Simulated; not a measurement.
# Bands by layer and vacuum level of monolayer T-ZrS2, part 2 of 4

Aim: the bands that angle-resolved photoemission would see on monolayer T-ZrS2, and the vacuum level.

DFT, PBEsol, plane-wave PAW, default files, scalar-relativistic.

So far, gap on the k-mesh (eV): step 2 (relaxing the atoms) 1.03.

### Step 3. Bands by layer (continued)

Peaks of A(k,E) at the labelled points: for each region the eleven nearest the zero at most, each over 6 % of that point's highest, and the highest may be left out; weight and spread sum the levels within three half widths or 0.3 eV, so near peaks share levels. Peaks of the spectral function, the first 40 of 58 rows:

```csv
point,weight on,E (eV),A (1/eV),weight near the peak,rms spread of levels (eV)
K,total,-3.36,7.322,3,0.076
K,total,-1.88,6.826,3,0.123
K,total,-1.64,4.049,3,0.123
K,total,2.38,3.268,1,0
K,total,3.18,6.416,2,0
K,top,-3.36,2.096,0.894,0.078
K,top,-1.88,1.885,0.927,0.129
K,top,-1.62,1.465,0.927,0.129
K,top,2.38,0.304,0.091,0
K,top,3.18,0.819,0.256,0
K,middle,-3.36,1.298,0.477,0.065
K,middle,-1.88,1.868,0.632,0.073
K,middle,2.38,1.728,0.529,0
K,middle,3.18,3.588,1.12,0
Γ,total,-3.88,3.225,1,0
Γ,total,-2.7,6.397,2,0
Γ,total,-0.92,3.296,1,0
Γ,total,0,6.435,2,0
Γ,total,1.62,6.413,2,0
Γ,total,2.58,3.266,1,0
Γ,top,-3.88,0.782,0.243,0
Γ,top,-2.7,1.276,0.398,0
Γ,top,-0.92,0.955,0.289,0
Γ,top,0,2.39,0.747,0
Γ,top,1.62,0.547,0.166,0
Γ,top,2.58,0.762,0.236,0
Γ,middle,-3.88,1.181,0.367,0
Γ,middle,-2.7,2.186,0.684,0
Γ,middle,-0.92,0.535,0.162,0
Γ,middle,0,0.336,0.098,0
Γ,middle,1.62,3.444,1.083,0
Γ,middle,2.58,0.837,0.251,0
M,total,-4.42,3.22,1,0
M,total,-2.84,3.586,1,0
M,total,-2.46,4.763,2,0.065
M,total,-2.38,4.703,2,0.065
M,total,-1.2,3.638,2,0.133
M,total,-0.96,3.614,2,0.133
M,total,1.04,3.205,1,0
M,total,3.46,3.475,1,0
```

The DOS has structure finer than the step of the table below, so its rows give means over 1 eV, whole bins alone (the curve runs from -28.8 to 5.94 eV). Peaks (eV: height): total -26.8: 20.2, -11.4: 7.13, -3.2: 5.15, -2.5: 6.17; S 3p -3.2: 3.67, -2.4: 4.09, -1.2: 3.83, -0.6: 2.69; S 3s -11.4: 6.10; Zr 4d -2.5: 1.90, 1.8: 2.02, 3.6: 3.54, 5.2: 1.78; Zr 5s -12.1: 0.276, -11.8: 0.304, -3.7: 0.166, -3.2: 0.167.

* holds the states left over by the projection beside any projected weight of its own. The DOS by E, zero at the valence-band maximum; means over each step; values in states/eV/cell:

```csv
E (eV),total,S 3p,S 3s,Zr 4d,Zr 5s,Zr 5p*,Zr 4p
-28,0,0,0,0,0,0,0
-27,5.88,0.0865,0.0309,0.00815,0.00883,0,5.74
-26,0.120,0.00130,1.3e-4,9.2e-5,6.0e-5,0,0.119
-25,0,0,0,0,0,0,0
-24,0,0,0,0,0,0,0
-23,0,0,0,0,0,0,0
-22,0,0,0,0,0,0,0
-21,0,0,0,0,0,0,0
-20,0,0,0,0,0,0,0
-19,0,0,0,0,0,0,0
-18,0,0,0,0,0,0,0
-17,0,0,0,0,0,0,0
-16,0,0,0,0,0,0,0
-15,0,0,0,0,0,0,0
-14,0,0,0,0,0,0,0
-13,0.0417,5.0e-4,0.0252,1.0e-4,0.0157,8.8e-5,0
-12,1.63,0.0178,1.20,0.157,0.240,0.0148,0
-11,2.33,0.0145,2.02,0.219,0.0413,0.0378,0
-10,0,0,0,0,0,0,0
-9,0,0,0,0,0,0,0
-8,0,0,0,0,0,0,0
-7,0,0,0,0,0,0,0
-6,0,0,0,0,0,0,0
-5,0.0157,0.00943,1.3e-4,0.00412,0.00185,1.6e-4,0
-4,1.56,0.980,0.0408,0.396,0.122,0.0201,0
-3,3.62,2.47,0.0641,0.933,0.0807,0.0658,0
-2,3.42,2.45,0.0880,0.792,0.0288,0.0606,0
-1,2.90,2.57,0.0290,0.228,0.0107,0.0622,0
0,0.490,0.461,0.00153,0.0192,6.6e-4,0.00765,0
1,0.626,0.140,0.0120,0.441,0.0114,0.0222,0
2,1.84,0.362,0.0106,1.39,0.0146,0.0664,0
3,2.41,0.484,0.00412,1.83,0.0152,0.0760,0
4,1.22,0.147,0.00791,0.997,0.0392,0.0311,0
5,2.58,0.790,0.105,1.34,0.0100,0.341,0
```

Sums over each group's atoms; a table of it gives point samples, which can step over narrow peaks. The DOS of the group by E, zero at the valence-band maximum; values in states/eV:

```csv
E (eV),layer 1: S 3p,layer 3: S 3p,layer 2: Zr 4d,layer 1: S 3s,layer 3: S 3s,layer 2: Zr 5s,layer 2: Zr 4p
-14,0,0,0,0,0,0,0
-12,0.00783,0.00783,0.0225,0.339,0.339,0.244,0
-10,0,0,0,0,0,0,0
-8,0,0,0,0,0,0,0
-6,0,0,0,0,0,0,0
-4,0.451,0.451,0.365,0.0172,0.0172,0.131,0
-2,1.31,1.31,0.669,0.0585,0.0585,0.0288,0
0,0.0727,0.0727,0.00838,0,0,1.0e-6,0
2,0.191,0.191,1.51,0.00482,0.00482,0.0138,0
4,0.00931,0.00931,0.160,7.8e-5,7.8e-5,0.00920,0
```

Simulated valence spectra by photon energy, shown to 13 eV, since a deeper line would dwarf them at some energies; the 100 % can be that line's tail at the edge; this run's widths, added to any smearing of the DOS itself: Gaussian 0.3 eV, Lorentzian 0.05 eV. Intensity against binding energy, zero at the valence-band maximum; values in % of the maximum within 13 eV:

```csv
binding energy (eV),21.2 eV,40.8 eV,1486.7 eV,5414.7 eV,9251.7 eV
-1,0.183,0.187,0.0939,0.0390,0.0285
0,2.61,2.52,1.38,0.473,0.299
1,37.4,36.5,19.2,6.88,4.54
2,53.8,54.2,24.3,9.62,6.86
3,53.2,53.2,23.0,9.06,6.58
4,25.6,26.0,10.9,4.99,4.13
5,0.461,0.481,0.214,0.101,0.0824
6,0.155,0.178,0.0913,0.0524,0.0454
7,0.0844,0.116,0.0719,0.0509,0.0469
8,0.0539,0.103,0.0796,0.0667,0.0641
9,0.0376,0.129,0.124,0.116,0.114
10,0.0278,0.289,0.329,0.326,0.326
11,-,22.7,30.3,31.0,31.1
12,-,13.8,18.9,20.3,21.1
```

Maxima picked by a test of local sharpness, so broad peaks and shoulders can be missing; peaks within 0.45 eV of a curve's cut are left out. Valence peaks, by row:

```csv
photon energy (eV),binding energy (eV),height (% of the maximum within 13 eV),main shell,its share (%)
21.2,3.235,72.42,Zr 4d,62.75
21.2,2.435,100,Zr 4d,68.92
21.2,1.185,42.89,S 3p,66.52
40.8,26.78,721.7,Zr 4p,99.56
40.8,11.38,85.46,S 3s,67.29
40.8,3.235,72.61,Zr 4d,63.06
40.8,2.435,100,Zr 4d,69.44
40.8,1.185,41.95,S 3p,64.05
1487,26.78,607.7,Zr 4p,99.57
1487,11.38,100,S 3s,92.01
1487,3.235,30.65,S 3p,52.72
1487,2.385,39.07,S 3p,48.72
1487,1.185,22.06,S 3p,77.8
5415,26.78,646.5,Zr 4p,99.7
5415,11.38,100,S 3s,96.58
5415,3.235,12,S 3p,44.26
5415,2.385,14.18,S 3p,44.14
5415,1.185,8.042,S 3p,70.17
9252,26.78,599.7,Zr 4p,99.69
9252,11.38,100,S 3s,97.2
9252,3.185,8.7,S 3p,37.54
9252,2.385,9.504,S 3p,40.28
9252,1.185,5.394,S 3p,64.01
```

From the valence-band maximum. Planar mean, electrostatic potential against z:

z (Å), planar mean, electrostatic potential (eV) and a bar from the least value:
```
      0.0        6.4 ##############################
      0.5        6.4 ##############################
      1.0        6.4 ##############################
      1.5        6.4 ##############################
      2.0        6.4 ##############################
      2.5        6.4 ##############################
      3.0        6.4 ##############################
      3.5        6.4 ##############################
      4.0        6.4 ##############################
      4.5        6.4 ##############################
      5.0        6.4 ##############################
      5.5        6.3 ##############################
      6.0        6.0 #############################
      6.5        4.7 ###########################
      7.0       -0.8 ###################
      7.5       -4.8 #############
      8.0       -5.7 ############
      8.5       -9.3 ######
      9.0      -13.3 
      9.5       -8.1 ########
     10.0       -5.8 ###########
     10.5       -4.4 ##############
     11.0        0.4 #####################
     11.5        5.1 ############################
     12.0        6.1 ##############################
     12.5        6.3 ##############################
     13.0        6.4 ##############################
     13.5        6.4 ##############################
     14.0        6.4 ##############################
     14.5        6.4 ##############################
     15.0        6.4 ##############################
     15.5        6.4 ##############################
     16.0        6.4 ##############################
     16.5        6.4 ##############################
     17.0        6.4 ##############################
     17.5        6.4 ##############################
```

The intensity has structure finer than the step of the table below, so its rows give means over 1 eV, whole bins alone (the curve runs from -28.8 to 1.44 eV). Peaks (eV: height): S K-beta -2.4: 99.9, -1.2: 87.0; S K-beta, E along x -2.5: 97.9, -1.2: 85.2; S K-beta, E along y -2.5: 97.9, -1.2: 85.2; S K-beta, E along z -2.3: 111, -1.1: 92.4; S L2,3 -11.4: 99.4.

Shapes are the site's partial DOS without matrix elements, which overweights lines from ligand s bands. Intensity against emission energy less the core level's binding energy, zero at the valence-band maximum; means over each step; values in % of the unpolarised maximum:

```csv
emission energy less the core level's binding energy (eV),S K-beta,"S K-beta, E along x","S K-beta, E along y","S K-beta, E along z","S L2,3",Zr L-beta2
-28,0.310,0.301,0.301,0.328,0.00769,0.385
-27,2.10,2.12,2.12,2.06,0.608,0.686
-26,0.768,0.846,0.846,0.610,0.0292,0.540
-25,0.174,0.182,0.182,0.160,0.00509,0.373
-24,0.114,0.116,0.116,0.109,0.00452,0.353
-23,0.101,0.102,0.102,0.0985,0.00487,0.373
-22,0.100,0.101,0.101,0.0988,0.00561,0.413
-21,0.105,0.106,0.106,0.104,0.00672,0.468
-20,0.114,0.114,0.114,0.113,0.00830,0.542
-19,0.126,0.126,0.126,0.125,0.0106,0.641
-18,0.141,0.141,0.141,0.141,0.0141,0.777
-17,0.160,0.160,0.160,0.160,0.0197,0.977
-16,0.185,0.184,0.184,0.186,0.0295,1.29
-15,0.218,0.216,0.216,0.222,0.0497,1.85
-14,0.268,0.262,0.262,0.281,0.103,3.06
-13,0.397,0.354,0.354,0.483,1.01,6.62
-12,0.898,0.721,0.721,1.25,25.9,18.1
-11,0.900,0.762,0.762,1.18,39.6,19.4
-10,0.632,0.624,0.624,0.649,0.360,8.01
-9,0.786,0.799,0.799,0.760,0.105,4.94
-8,1.10,1.13,1.13,1.03,0.0517,4.88
-7,1.68,1.75,1.75,1.55,0.0321,6.43
-6,3.04,3.22,3.22,2.68,0.0241,10.7
-5,8.69,9.77,9.77,6.55,0.0334,23.9
-4,41.3,45.1,45.1,33.7,0.846,58.7
-3,84.1,89.2,89.2,74.0,1.38,93.7
-2,86.5,83.5,83.5,92.5,1.77,82.0
-1,77.6,73.1,73.1,86.7,0.602,42.7
0,27.2,23.4,23.4,34.7,0.0511,18.9
```

Sums over each group's atoms; left-over states aren't shared out by site. Site centres, by row:

```csv
group,element,shell,occupied states,centre of occupied part (eV),centre up to the window's top (eV)
layer 1,S,3s,1.747,-11.04,-10.19
layer 1,S,3p,4.532,-2.428,-1.26
layer 2,Zr,5s,0.5508,-8.348,-6.214
layer 2,Zr,4p,5.863,-26.77,-26.77
layer 2,Zr,4d,2.757,-3.938,1.147
layer 3,S,3s,1.747,-11.04,-10.19
layer 3,S,3p,4.532,-2.428,-1.26
```

Table of broadened DOS, unweighted empty DOS by E, zero at the valence-band maximum; read off at these points:

```csv
E (eV),"broadened DOS, unweighted empty DOS (states/eV/cell)"
-0.96,0
-0.76,0
-0.56,0
-0.26,0
-0.06,0
0.04,1.0e-5
0.14,6.6e-5
0.34,0.00154
0.54,0.0181
0.74,0.112
1.04,0.614
1.24,1.13
1.44,1.57
1.64,1.91
1.84,2.08
2.04,1.90
2.34,1.55
2.54,1.55
2.74,1.81
2.94,2.24
3.14,2.75
3.34,3.19
3.44,3.27
3.64,2.80
3.84,1.56
4.04,0.542
4.24,0.395
4.44,1.01
4.64,1.88
4.94,2.73
5.04,2.85
5.14,2.85
5.34,2.39
```

The spectra weight each projected shell by its atomic cross section (Dirac–Hartree–Slater) and angular factor, for unpolarised light with the analyser at 54.7° from the beam. Broadening, on top of any smearing of the DOS itself: a Gaussian of 0.3 eV and a Lorentzian of 0.05 eV plus 0 times the binding energy (full widths), Fermi edge at 20 K. Each atom is damped by exp[−depth/(λ cos θ)], θ = 30° from the normal, λ from the universal curve. Curves are cut 10 eV under the photon energy, above any shell that the free atom's threshold puts out of reach, or at the lower edge of the window: 10.3 eV at 21.2 eV, 28.8 eV at 40.8 eV, 28.8 eV at 1486.7 eV, 28.8 eV at 5414.7 eV and 28.8 eV at 9251.7 eV. A star in tables and legends marks shells that hold the states left over by the projection (0.6 % of the filled ones), a stand-in for orbitals that the files don't project on. Dipole terms alone, which is rough above 3 keV; no background, satellites or final-state effects.

Share of each shell in the spectrum's area (%), by photon energy:

```csv
shell,21.2 eV,40.8 eV,1486.7 eV,5414.7 eV,9251.7 eV
S 3s,0.0,7.6,16.2,18.2,19.8
S 3p,42.5,12.8,10.9,3.8,2.5
Zr 5s,0.0,0.2,0.6,1.2,1.7
Zr 4p,0.0,58.2,65.0,74.3,74.5
Zr 4d,57.3,21.2,7.3,2.3,1.3
```

Cross sections used, in Mb an electron:

```csv
shell,21.2 eV,40.8 eV,1486.7 eV,5414.7 eV,9251.7 eV
S 3s,-,0.21,9.8e-4,4.3e-5,1.0e-5
S 3p,1.1,0.14,2.5e-4,3.5e-6,5.0e-7
Zr 5s,0.033,0.038,2.2e-4,1.8e-5,5.6e-6
Zr 4p,-,1.0,0.0024,1.1e-4,2.3e-5
Zr 4d,5.5,0.79,5.6e-4,6.9e-6,8.7e-7
```

Regions along c: top from 10.0 to 14.4 Å, middle from 8.4 to 9.6 Å.

States with weight above 0.08 nearest the zero at K of the zone, within the window kept, -4.4 to 4.9 eV (levels that the program groups as degenerate share a row):

```csv
E (eV),"weight, total","weight, top","weight, middle"
-3.38,2.00,0.56,0.38
-3.21,1.00,0.34,0.10
-1.89,2.00,0.54,0.58
-1.63,1.00,0.39,0.06
2.38,1.00,0.09,0.53
3.18,2.00,0.26,1.12
```

States with weight above 0.08 nearest the zero at Γ of the zone, within the window kept, -4.4 to 4.9 eV (levels that the program groups as degenerate share a row):

```csv
E (eV),"weight, total","weight, top","weight, middle"
-3.89,1.00,0.24,0.37
-2.71,2.00,0.40,0.68
-0.92,1.00,0.29,0.16
0.00,2.00,0.75,0.10
1.62,2.00,0.17,1.08
2.57,1.00,0.24,0.25
```

States with weight above 0.08 nearest the zero at M of the zone, within the window kept, -4.4 to 4.9 eV (levels that the program groups as degenerate share a row):

```csv
E (eV),"weight, total","weight, top","weight, middle"
-4.42,1.00,0.27,0.22
-2.85,1.00,0.34,0.14
-2.49,1.00,0.26,0.18
-2.36,1.00,0.27,0.29
-1.22,1.00,0.31,0.20
-0.95,1.00,0.34,0.10
1.04,1.00,0.21,0.32
3.45,1.00,0.02,0.81
3.78,1.00,0.05,0.66
```

The largest force component on a free atom is 0.050 eV/Å, a little over the usual target of 0.03 eV/Å.

Cost of the run (SCF, states at listed k-points and DOS, PBEsol, ZrS2, 3 atoms, k-mesh 12×12×1, cutoff 420 eV): 3.8 s of wall time on 4 threads of Arm Neoverse V1, shared host.

(Continued in part 3 of 4.)

[Logs are printed without paths, hosts, clocks, repeated set-up lines and the standing remarks that a program may print on its own settings, such as how far it seeks lower states.]

[Hosts, paths, dates, database ids (printed as entryN), source tags and the programs' standing remarks are cut or masked in the printed files.]

[Maps of the electrostatic potential energy from the program leave out the sawtooth potential of an applied field or a dipole correction, so their vacuum need not be flat; work functions include it.]
